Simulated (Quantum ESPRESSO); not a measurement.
# Carriers in TiO2, part 3 of 7

Aim: where do the bands of TiO2 have their extrema, how heavy are electrons and holes, and what Seebeck coefficient follows?

Quantum ESPRESSO 7.5; DFT PBEsol, scalar-relativistic, plane waves, GBRV ultrasoft pseudopotentials.

So far, gap on the ground-state mesh (eV): step 2 (a first look on a coarse mesh) 1.40; step 3 (relaxing the structure) 1.45. The relaxed cell has a = 4.846 Å (conventional setting).

### 4. Ground state

The self-consistent density of the unstrained cell, on which its band runs build.

Contents of scf.in:

```
 &control
    calculation='scf',
    prefix='x',
    outdir='./tmp',
    pseudo_dir='./pseudo',
    tprnfor=.true.,
    tstress=.true.,
 /
 &system
    ibrav=0,
    nat=12,
    ntyp=2,
    ecutwfc=45.0,
    ecutrho=270.0,
    occupations='fixed',
    nbnd=50,
 /
 &electrons
    conv_thr=1.0d-12,
    mixing_beta=0.7,
    electron_maxstep=100,
 /
ATOMIC_SPECIES
 Ti     47.8670  Ti.upf
 O      15.9990  O.upf
CELL_PARAMETERS angstrom
     4.845783554    0.000000000    0.000000000
     0.000000000    4.845783554    0.000000000
     0.000000000    0.000000000    4.845783554
ATOMIC_POSITIONS crystal
 Ti     0.500000000   0.500000000   0.000000000
 Ti     0.500000000   0.000000000   0.500000000
 Ti     0.000000000   0.500000000   0.500000000
 Ti     0.000000000   0.000000000   0.000000000
 O      0.159181782   0.840818218   0.340818218
 O      0.840818218   0.340818218   0.159181782
 O      0.340818218   0.159181782   0.840818218
 O      0.659181782   0.659181782   0.659181782
 O      0.840818218   0.159181782   0.659181782
 O      0.159181782   0.659181782   0.840818218
 O      0.659181782   0.840818218   0.159181782
 O      0.340818218   0.340818218   0.340818218
K_POINTS automatic
 6 6 6 0 0 0
```

Launch:

```console
$ OMP_NUM_THREADS=1 mpirun -n 4 pw.x -nk 4 -in scf.in > scf.out
```

What it wrote:

```text
[banner, memory and clock lines left out]
Program PWSCF v.7.5

     Message from routine setup:
     using ibrav=0 with symmetry is DISCOURAGED, use correct ibrav instead

     G-vector sticks info

     bravais-lattice index     =            0
     lattice parameter (alat)  =       9.1572  a.u.
     unit-cell volume          =     767.8717 (a.u.)^3
     number of atoms/cell      =           12
     number of atomic types    =            2
     number of electrons       =        96.00
     number of Kohn-Sham states=           50
     kinetic-energy cutoff     =      45.0000  Ry
     charge density cutoff     =     270.0000  Ry
     scf convergence threshold =      1.0E-12
     mixing beta               =       0.7000
     number of iterations used =            8  plain     mixing
     Exchange-correlation= SLA  PW   PSX  PSC
                           (   1   4  10   8   0   0   0)

     celldm(1)=   9.157204  celldm(2)=   0.000000  celldm(3)=   0.000000
     celldm(4)=   0.000000  celldm(5)=   0.000000  celldm(6)=   0.000000

     crystal axes: (cart. coord. in units of alat)
               a(1) = (   1.000000   0.000000   0.000000 )
               a(2) = (   0.000000   1.000000   0.000000 )
               a(3) = (   0.000000   0.000000   1.000000 )

     reciprocal axes: (cart. coord. in units 2 pi/alat)
               b(1) = (  1.000000  0.000000  0.000000 )
               b(2) = (  0.000000  1.000000  0.000000 )
               b(3) = (  0.000000  0.000000  1.000000 )

     PseudoPot. # 1 for Ti read from file:
     ./pseudo/Ti.upf
     Pseudo is Ultrasoft + core correction, Zval = 12.0
     Using radial grid of  851 points,  6 beta functions with:
                l(1) =   0
                l(2) =   0
                l(3) =   1
                l(4) =   1
                l(5) =   2
                l(6) =   2
     Q(r) pseudized with  6 coefficients,  rinner =    1.000   1.000   1.000
                                                       1.000   1.000

     PseudoPot. # 2 for O  read from file:
     ./pseudo/O.upf
     Pseudo is Ultrasoft + core correction, Zval =  6.0
     Using radial grid of  737 points,  5 beta functions with:
                l(1) =   0
                l(2) =   0
                l(3) =   1
                l(4) =   1
                l(5) =   2
     Q(r) pseudized with  8 coefficients,  rinner =    0.900   0.900   0.900
                                                       0.900   0.900

     atomic species   valence    mass     pseudopotential
     Ti               12.00    47.86700     Ti( 1.00)
     O                 6.00    15.99900     O ( 1.00)

     24 Sym. Ops., with inversion, found (18 have fractional translation)

   Cartesian axes

     site n.     atom                  positions (alat units)
         1        Ti     tau(   1) = (   0.5000000   0.5000000   0.0000000  )
         2        Ti     tau(   2) = (   0.5000000   0.0000000   0.5000000  )
         3        Ti     tau(   3) = (   0.0000000   0.5000000   0.5000000  )
         4        Ti     tau(   4) = (   0.0000000   0.0000000   0.0000000  )
         5        O      tau(   5) = (   0.1591818   0.8408182   0.3408182  )
         6        O      tau(   6) = (   0.8408182   0.3408182   0.1591818  )
         7        O      tau(   7) = (   0.3408182   0.1591818   0.8408182  )
         8        O      tau(   8) = (   0.6591818   0.6591818   0.6591818  )
         9        O      tau(   9) = (   0.8408182   0.1591818   0.6591818  )
        10        O      tau(  10) = (   0.1591818   0.6591818   0.8408182  )
        11        O      tau(  11) = (   0.6591818   0.8408182   0.1591818  )
        12        O      tau(  12) = (   0.3408182   0.3408182   0.3408182  )

     number of k points=    24
                       cart. coord. in units 2pi/alat
        k(    1) = (   0.0000000   0.0000000   0.0000000), wk =   0.0092593
        k(    2) = (   0.0000000   0.0000000   0.1666667), wk =   0.0555556
        k(    3) = (   0.0000000   0.0000000   0.3333333), wk =   0.0555556
        k(    4) = (   0.0000000   0.0000000  -0.5000000), wk =   0.0277778
        k(    5) = (   0.0000000   0.1666667   0.1666667), wk =   0.1111111
        k(    6) = (   0.0000000   0.1666667   0.3333333), wk =   0.1111111
        k(    7) = (   0.0000000   0.1666667  -0.5000000), wk =   0.0555556
        k(    8) = (   0.0000000   0.3333333   0.3333333), wk =   0.1111111
        k(    9) = (   0.0000000   0.3333333  -0.5000000), wk =   0.0555556
        k(   10) = (   0.0000000  -0.5000000  -0.5000000), wk =   0.0277778
        k(   11) = (   0.1666667   0.1666667   0.1666667), wk =   0.0740741
        k(   12) = (   0.1666667   0.1666667   0.3333333), wk =   0.2222222
        k(   13) = (   0.1666667   0.1666667  -0.5000000), wk =   0.1111111
        k(   14) = (   0.1666667   0.3333333   0.3333333), wk =   0.2222222
        k(   15) = (   0.1666667   0.3333333  -0.5000000), wk =   0.1111111
        k(   16) = (   0.1666667  -0.5000000  -0.5000000), wk =   0.0555556
        k(   17) = (   0.3333333   0.3333333   0.3333333), wk =   0.0740741
        k(   18) = (   0.3333333   0.3333333  -0.5000000), wk =   0.1111111
        k(   19) = (   0.3333333  -0.5000000  -0.5000000), wk =   0.0555556
        k(   20) = (  -0.5000000  -0.5000000  -0.5000000), wk =   0.0092593
        k(   21) = (   0.0000000   0.3333333   0.1666667), wk =   0.1111111
        k(   22) = (   0.0000000  -0.5000000   0.1666667), wk =   0.0555556
        k(   23) = (   0.0000000  -0.5000000   0.3333333), wk =   0.0555556
        k(   24) = (  -0.1666667  -0.5000000   0.3333333), wk =   0.1111111

     Dense  grid:    57555 G-vectors     FFT dimensions: (  48,  48,  48)

     Smooth grid:    31439 G-vectors     FFT dimensions: (  40,  40,  40)

     Check: negative core charge=   -0.000006

     Initial potential from superposition of free atoms

     starting charge      91.9998, renormalised to      96.0000

     negative rho (up, down):  6.063E-03 0.000E+00
     Starting wfcs are   72 randomized atomic wfcs

     per-process dynamical memory:    67.9 Mb

     Self-consistent Calculation

     iteration #  1     ecut=    45.00 Ry     beta= 0.70
     Davidson diagonalization with overlap
     ethr =  1.00E-02,  avg # of iterations =  2.0

     negative rho (up, down):  7.067E-03 0.000E+00

     total energy              =    -734.26662516 Ry
     estimated scf accuracy    <       2.64448999 Ry

     iteration #  2     ecut=    45.00 Ry     beta= 0.70
     Davidson diagonalization with overlap
     ethr =  2.75E-03,  avg # of iterations =  7.2

     negative rho (up, down):  5.019E-03 0.000E+00

[...]
total energy              =    -735.79904873 Ry
     estimated scf accuracy    <          6.8E-11 Ry

     iteration # 24     ecut=    45.00 Ry     beta= 0.70
     Davidson diagonalization with overlap
     ethr =  1.00E-13,  avg # of iterations =  2.0

     negative rho (up, down):  5.766E-03 0.000E+00

     total energy              =    -735.79904873 Ry
     estimated scf accuracy    <          1.7E-11 Ry

     iteration # 25     ecut=    45.00 Ry     beta= 0.70
     Davidson diagonalization with overlap
     ethr =  1.00E-13,  avg # of iterations =  3.3

     negative rho (up, down):  5.766E-03 0.000E+00

     total energy              =    -735.79904873 Ry
     estimated scf accuracy    <          2.2E-12 Ry

     iteration # 26     ecut=    45.00 Ry     beta= 0.70
     Davidson diagonalization with overlap
     ethr =  1.00E-13,  avg # of iterations =  1.0

     negative rho (up, down):  5.766E-03 0.000E+00

     total energy              =    -735.79904873 Ry
     estimated scf accuracy    <          3.9E-12 Ry

     iteration # 27     ecut=    45.00 Ry     beta= 0.70
     Davidson diagonalization with overlap
     ethr =  1.00E-13,  avg # of iterations =  1.0

     negative rho (up, down):  5.766E-03 0.000E+00

     total energy              =    -735.79904873 Ry
     estimated scf accuracy    <          2.1E-12 Ry

     iteration # 28     ecut=    45.00 Ry     beta= 0.70
     Davidson diagonalization with overlap
     ethr =  1.00E-13,  avg # of iterations =  1.0

     negative rho (up, down):  5.766E-03 0.000E+00

     End of self-consistent calculation

          k = 0.0000 0.0000 0.0000 (  3887 PWs)   bands (ev):

   -46.0684 -46.0405 -46.0405 -46.0405 -22.5500 -22.5500 -22.5500 -22.4959
   -22.4014 -22.4014 -22.4014 -22.3404 -22.3404 -22.2938 -22.2938 -22.2938
    -7.7498  -6.2018  -6.2018  -6.2018  -5.6291  -5.6291  -5.6291  -4.7183
     4.9192   4.9192   4.9192   5.7848   5.7848   5.7848   7.0435   7.0435
     7.0435   7.1081   7.1081   7.6647   7.6647   8.6426   8.6426   8.6426
     8.8893   9.9254   9.9254   9.9254  10.2886  10.8677  10.8677  10.8677
    12.6437  12.6437

          k = 0.0000 0.0000 0.1667 (  3899 PWs)   bands (ev):

   -46.0666 -46.0424 -46.0405 -46.0405 -22.5406 -22.5397 -22.5354 -22.4935
   -22.4100 -22.4030 -22.3980 -22.3503 -22.3382 -22.3089 -22.3010 -22.2979
    -7.6415  -6.2482  -6.1693  -6.1357  -5.7079  -5.6488  -5.6431  -4.8243
     5.0035   5.0476   5.1639   5.8643   5.8687   5.9430   6.6599   6.7430
     6.9892   7.0944   7.3573   7.5130   7.5411   8.7427   8.8077   8.8338
     9.0952   9.5117   9.7136   9.7741  10.0782  10.6745  10.7538  10.7586
    12.7979  12.8113

          k = 0.0000 0.0000 0.3333 (  3924 PWs)   bands (ev):

   -46.0615 -46.0475 -46.0405 -46.0405 -22.5172 -22.5120 -22.4962 -22.4896
   -22.4336 -22.4049 -22.3976 -22.3748 -22.3396 -22.3317 -22.3193 -22.3084
    -7.3388  -6.4856  -6.0857  -6.0003  -5.7913  -5.7013  -5.6313  -5.0966
     5.1898   5.3728   5.6294   6.0775   6.2708   6.2769   6.3234   6.4698
[...]
13.0562  13.0701

          k = 0.0000 0.0000-0.5000 (  3948 PWs)   bands (ev):

[...]
13.0890  13.0890

          k = 0.0000 0.1667 0.1667 (  3908 PWs)   bands (ev):

[...]
12.7075  12.8809

          k = 0.0000 0.1667 0.3333 (  3910 PWs)   bands (ev):

[...]
12.8342  12.9791

          k = 0.0000 0.1667-0.5000 (  3908 PWs)   bands (ev):

[...]
13.0323  13.0397

          k = 0.0000 0.3333 0.3333 (  3922 PWs)   bands (ev):

[...]
12.7553  12.8884

          k = 0.0000 0.3333-0.5000 (  3920 PWs)   bands (ev):

[...]
12.9573  12.9575

          k = 0.0000-0.5000-0.5000 (  3932 PWs)   bands (ev):

[...]
12.9953  12.9953

          k = 0.1667 0.1667 0.1667 (  3929 PWs)   bands (ev):

[...]
12.7450  12.7450

          k = 0.1667 0.1667 0.3333 (  3915 PWs)   bands (ev):

[...]
12.7645  12.8269

          k = 0.1667 0.1667-0.5000 (  3906 PWs)   bands (ev):

[...]
12.8624  12.8624

          k = 0.1667 0.3333 0.3333 (  3906 PWs)   bands (ev):

[...]
12.6789  12.7674

          k = 0.1667 0.3333-0.5000 (  3910 PWs)   bands (ev):

[...]
12.8020  12.8020

          k = 0.1667-0.5000-0.5000 (  3900 PWs)   bands (ev):

[...]
12.8734  12.8734

          k = 0.3333 0.3333 0.3333 (  3908 PWs)   bands (ev):

[...]
12.5571  12.5571

          k = 0.3333 0.3333-0.5000 (  3904 PWs)   bands (ev):

[...]
12.5256  12.5256

          k = 0.3333-0.5000-0.5000 (  3908 PWs)   bands (ev):

[...]
12.5224  12.5224

          k =-0.5000-0.5000-0.5000 (  3912 PWs)   bands (ev):

[...]
12.3160  12.3160

          k = 0.0000 0.3333 0.1667 (  3910 PWs)   bands (ev):

[...]
12.8091  12.9473

          k = 0.0000-0.5000 0.1667 (  3908 PWs)   bands (ev):

[...]
12.9224  12.9224

          k = 0.0000-0.5000 0.3333 (  3920 PWs)   bands (ev):

[...]
7.2041   7.2041   7.4858   7.4858   7.9066   7.9066   8.3975   8.3975
     8.8418   8.8418   9.3964   9.3964   9.9490   9.9490  10.2570  10.2570
    12.8002  12.8002

          k =-0.1667-0.5000 0.3333 (  3910 PWs)   bands (ev):

   -46.0505 -46.0505 -46.0444 -46.0444 -22.5241 -22.5241 -22.5024 -22.5024
   -22.4152 -22.4152 -22.3754 -22.3754 -22.3398 -22.3398 -22.3104 -22.3104
    -6.6080  -6.6080  -6.1176  -6.1176  -5.8315  -5.8315  -5.5851  -5.5851
     5.6576   5.6576   5.8552   5.8552   6.2337   6.2337   6.4739   6.4739
     7.2413   7.2413   7.5721   7.5721   8.1180   8.1180   8.4392   8.4392
     8.7998   8.7998   9.3775   9.3775   9.9083   9.9083  10.1383  10.1383
    12.7061  12.7061

     highest occupied, lowest unoccupied level (ev):    10.8677   12.3160

!    total energy              =    -735.79904873 Ry
     estimated scf accuracy    <          4.5E-13 Ry

     The total energy is the sum of the following terms:
     one-electron contribution =    -183.74358127 Ry
     hartree contribution      =     144.33709677 Ry
     xc contribution           =    -129.09170551 Ry
     ewald contribution        =    -567.30085871 Ry

     convergence has been achieved in  28 iterations

     negative rho (up, down):  5.766E-03 0.000E+00

     Forces acting on atoms (cartesian axes, Ry/au):

     atom    1 type  1   force =     0.00000000    0.00000000    0.00000000
     atom    2 type  1   force =     0.00000000   -0.00000000    0.00000000
     atom    3 type  1   force =     0.00000000   -0.00000000    0.00000000
     atom    4 type  1   force =    -0.00000000    0.00000000    0.00000000
     atom    5 type  2   force =    -0.00004081    0.00004081    0.00004081
     atom    6 type  2   force =     0.00004081    0.00004081   -0.00004081
     atom    7 type  2   force =     0.00004081   -0.00004081    0.00004081
     atom    8 type  2   force =    -0.00004081   -0.00004081   -0.00004081
     atom    9 type  2   force =     0.00004081   -0.00004081   -0.00004081
     atom   10 type  2   force =    -0.00004081   -0.00004081    0.00004081
     atom   11 type  2   force =    -0.00004081    0.00004081   -0.00004081
     atom   12 type  2   force =     0.00004081    0.00004081    0.00004081

     Total force =     0.000200     Total SCF correction =     0.000000

     Computing stress (Cartesian axis) and pressure

     negative rho (up, down):  5.766E-03 0.000E+00
          total   stress  (Ry/bohr**3)                   (kbar)     P=        0.55
   0.00000375   0.00000000   0.00000000            0.55        0.00        0.00
   0.00000000   0.00000375   0.00000000            0.00        0.55        0.00
   0.00000000   0.00000000   0.00000375            0.00        0.00        0.55

     XML data file, charge density, pseudopotentials, collected wavefunctions
```

The job ended after 92 s (4 MPI ranks of Arm Neoverse V1, shared host; peak memory 0.16 GiB; 6.1 min of CPU time).

This step gave:

```
free energy     : -10011.0561 eV
energy per atom : -834.2547 eV
pressure        : 0.05500 GPa
```

At this level the gap is 1.45 eV on the k-mesh of the self-consistent run, which can miss the band edges.

(Part 3 of 7 ends here.)

[Launcher and loader lines and one remark on files are left out of these logs.]

[Logs are printed without paths, hosts, clocks, repeated set-up lines and the standing remarks that a program may print on its own settings, such as how far it seeks lower states.]

[Hosts, paths, dates, database ids (printed as entryN), source tags and the programs' standing remarks are cut or masked in the printed files.]
